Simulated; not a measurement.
# Optical spectrum of KF (Carobbiite), level by level, part 2 of 2

How far do the settings move the optical read-outs of KF (Carobbiite)?

DFT, PBE, plane-wave PAW, default files, scalar-relativistic, independent-particle optical response without local fields.

So far, electronic dielectric constant ε∞, mean over x, y and z (by symmetry where fewer were run): step 2 (spectrum) 2.11.

In doubt: masses and optical values from hybrid runs of this build are listed as unsure, which bears on optical spectra.

## (6) Functional r2SCAN

The geometry of step 2 again, with the functional and the cutoff changed.

One rung up from the GGA: a meta-GGA.

This step: DFT, r2SCAN, plane-wave PAW, default files, scalar-relativistic, independent-particle optical response without local fields.

Contents of input.yaml:

```yaml
crystal:
  lattice:
    - [0.0, 2.67185, 2.67185]
    - [2.67185, 0.0, 2.67185]
    - [2.67185, 2.67185, 0.0]
  atoms:
    - { symbol: K, position: [0.0, 0.0, 0.0] }
    - { symbol: F, position: [0.5, 0.5, 0.5] }
kpoints:
  mp_grid: { grid: [7, 7, 7] }
scf:
  occupations: { method: fixed }
hamiltonian:
  xc: r2scan
  pseudopotentials: { kind: paw }
output:
  optics:
    e_range: [0, 20]
    de: 0.05
    sigma: 0.1
    nscf_kmesh: { grid: [8, 8, 8] }
    bands: { spectra_wanted_up_to: 20 }
```

Total energies of two functionals don't compare. The cutoff isn't typed and follows the default for these files.

The run is started by

```bash
dft run input.yaml --threads 4 --pin off --max-ram 8192MiB --backend cpu --events-out ev --progress --plain --runs-dir out
```

Numbers of over 12 decimals in the logs are rounded to 6 here.

Log:

```text
[...]
Crystal: 2 atoms, lattice volume = 38.148 Å³
Basis set: ecut = 500 eV, 941 PW (Γ), exchange–correlation on 120×120×120 points (64 copies of the dense FFT grid, shifted against one another)
Bands: 12, of which v1, the nominal top of the filled ones, is band 8 counted from 1 (7 counted from 0)
[...]
k-points: 20 of 343
[...]
SCF 1 converged in 8 iterations: F = -2355.190853 eV  dr2 = 1.07e-12
[...]
SCF converged after 8 iterations
Free energy (F): -2355.190853 eV
[...]
Fermi energy:    0.915813 eV
[...]
(head of the table of spectra)
# eps_inf(xx yy zz) = 2.009685 2.009685 2.009685
# eps_inf_bands = all
# eps_inf_summed_bands(xx yy zz) = 1.956397 1.956397 1.956397
# eps_inf_completed(xx yy zz) = 2.009685 2.009685 2.009685
# k_sum = mesh_cells
# eps2_relative_error = 0.0010
# eps_inf_relative_error = 0.0046
# f_sum_n_eff(xx yy zz) = 9.445876 9.445876 9.445876 of n_electrons = 16.000000
# f_sum_n_eff_momentum_only(xx yy zz) = 8.760417 8.760417 8.760417
# n_bands = 25
# n_bands_set_by = photon_energy
# valid_up_to_ev = 29.485182
# evaluated_top_ev = 62.650000
# all_electron_strengths = true
# band_completion = completed
# lanczos_steps = 7
# wanted_up_to_ev = 20.000000
# change_inside_cells = 0.0002 (estimated)
```

It took 3.9 s on 4 threads of Intel Xeon Platinum 8375C at 2.90GHz (Ice Lake), shared host; peak memory 0.68 GiB; 13 s of CPU time.

Read-outs, printed or worked out from the files:

- electronic dielectric constant ε∞, mean over x, y and z (by symmetry where fewer were run): 2.010
- absorption onset, first axis (α over 10⁴ cm⁻¹, or the direct gap if that lies higher): 6.830 eV
- main peak of Im epsilon, first axis: 19.53 eV
- least direct gap on the mesh: 6.830 eV
- bands summed: 25
- spectra valid up to: 29.49 eV
- electrons in the f-sum: 9.446

The Im ε has structure finer than the step of the table below, so its rows give means over 0.5 eV, whole bins alone (the curve runs from 0 to 20 eV). Peaks (eV: height): base run 10.40: 2.06, 11.80: 1.67, 13.55: 1.42, 15.05: 1.10, 15.90: 0.826, 18.80: 3.30; functional r2SCAN 11.00: 1.80, 12.70: 1.72, 14.55: 1.25, 16.10: 0.816, 17.00: 0.804, 19.55: 2.84.

The runs together. Im ε against photon energy; means over each step:

```
photon energy (eV)  base run  functional r2SCAN
               5.5         0                  0
               6.0    0.0182                  0
               6.5     0.267             7.7e-4
               7.0     0.412              0.164
               7.5     0.494              0.340
               8.0     0.564              0.426
               8.5     0.870              0.490
               9.0      1.14              0.734
               9.5      1.38               1.01
              10.0      1.61               1.21
              10.5      1.68               1.38
              11.0     0.502               1.61
              11.5      1.22              0.650
              12.0      1.25              0.412
              12.5     0.793               1.42
              13.0      1.01              0.957
              13.5      1.20              0.696
              14.0     0.737              0.922
              14.5     0.237               1.08
              15.0     0.733              0.692
              15.5     0.573              0.209
              16.0     0.756              0.540
              16.5     0.437              0.545
              17.0     0.411              0.757
              17.5     0.469              0.461
              18.0      1.12              0.423
              18.5      2.49              0.665
              19.0      2.63               1.57
              19.5      2.14               2.64
```

ε∞ goes from 2.11 to 2.01, the least direct gap goes from 6.18 to 6.83 eV and the onset goes from 6.18 to 6.83 eV, at 1.7 times the base run's time.

## (7) Static response with local fields, r2SCAN

Perturbation theory gives the static response with local fields and the functional's kernel, and it needs no empty bands.

This step: DFT, r2SCAN, plane-wave PAW, default files, scalar-relativistic, static field response by perturbation theory with local fields.

input.yaml, the sections that differ from step 6:

```yaml
dielectric: {}
# crystal, kpoints, scf, hamiltonian: as in step 6
# output: removed
```

Log:

```text
[...]
Crystal: 2 atoms, lattice volume = 38.148 Å³
Basis set: ecut = 500 eV, 941 PW (Γ), exchange–correlation on 120×120×120 points (64 copies of the dense FFT grid, shifted against one another)
Bands: 12, of which v1, the nominal top of the filled ones, is band 8 counted from 1 (7 counted from 0)
[...]
k-points: 40 of 343 (irreducible under 8 space group operations, time reversal used)
[...]
SCF 1 converged in 7 iterations: F = -2355.190853 eV  dr2 = 1.90e-11
[...]
DFPT response loops at Γ: preconditioner auto → none (the input reference at scf.mixing.eps_inf says where Resta's filter doesn't serve); β = 0.50; Broyden in place of MSR1
SCF converged after 7 iterations
Free energy (F): -2355.190853 eV
[...]
Fermi energy:    0.915819 eV
[...]
ε∞ (high-frequency dielectric tensor):
[...]
```

Elapsed: 2.9 s, on 4 threads; peak memory 0.68 GiB.

Numbers from this step:

- electronic dielectric constant ε∞, mean over x, y and z (by symmetry where fewer were run): 1.926

ε∞ with local fields:

```
1.93 0.00 0.00
0.00 1.93 0.00
0.00 0.00 1.93
```

Diagonal elements. Born, by row:

```
atom  Z*xx (e)  Z*yy (e)  Z*zz (e)
  K1      1.13      1.13      1.13
  F2     -1.13     -1.13     -1.13
```

The ε∞ with local fields is isotropic, 1.93.

## (8) Runs side by side

Missteps, static runs and runs along another axis are left out of this table.

Times are for 4 threads of Intel Xeon Platinum 8375C at 2.90GHz (Ice Lake), shared host. The series side by side:

```
no.                                                        run  electronic dielectric constant ε∞, mean over x, y and z (by symmetry where fewer were run)  least direct gap on the mesh (eV)     time  memory (GiB)
  1                                                   spectrum                                                                                       2.105                              6.181    2.4 s          0.57
  2  base functional on a coarse mesh, 7×7×7 (k not converged)                                                                                       2.018                              6.181   0.99 s          0.32
  3                             hybrid HSE06 (k not converged)                                                                                       1.816                              8.180  2.6 min          0.98
  4                                             functional LDA                                                                                       2.167                              5.808    2.3 s          0.57
  5                                          functional r2SCAN                                                                                       2.010                              6.830    3.9 s          0.68
```

## (9) What came out

```json
{
 "electronic dielectric constant ε∞, mean over x, y and z (by symmetry where fewer were run) (independent particles)": "2.11",
 "absorption onset, first axis (α over 10⁴ cm⁻¹, or the direct gap if that lies higher)": "6.18 eV",
 "main peak of Im epsilon, first axis": "18.8 eV",
 "electronic dielectric constant ε∞, mean over x, y and z (by symmetry where fewer were run) (static response with local fields, r2SCAN)": "1.93"
}
```

What this shows: ε∞ moves most in “hybrid HSE06, against base functional on a coarse mesh, 7×7×7” (-10 %), “functional r2SCAN” (-5 %) and “functional LDA” (+3 %). Absorption passes 10⁴ cm⁻¹ from the direct gap on, 6.18 eV, in the ultraviolet, so the visible is passed. Across the runs of step 8 the electronic dielectric constant ε∞, mean over x, y and z (by symmetry where fewer were run) runs from 1.82 (hybrid HSE06 (k not converged)) to 2.17 (functional LDA), while the wall time spans a factor of 158. In the base spectrum excitons and phonon-assisted transitions are missing, and so are local fields; PBE gaps are as a rule too small, which pulls the onset down and ε∞ up. In the base run ε includes the program's bounded estimate of what the bands above those summed add.

[Logs are printed without paths, hosts, clocks, repeated set-up lines and the standing remarks that a program may print on its own settings, such as how far it seeks lower states.]

[Hosts, paths, dates, database ids (printed as entryN), source tags and the programs' standing remarks are cut or masked in the printed files.]
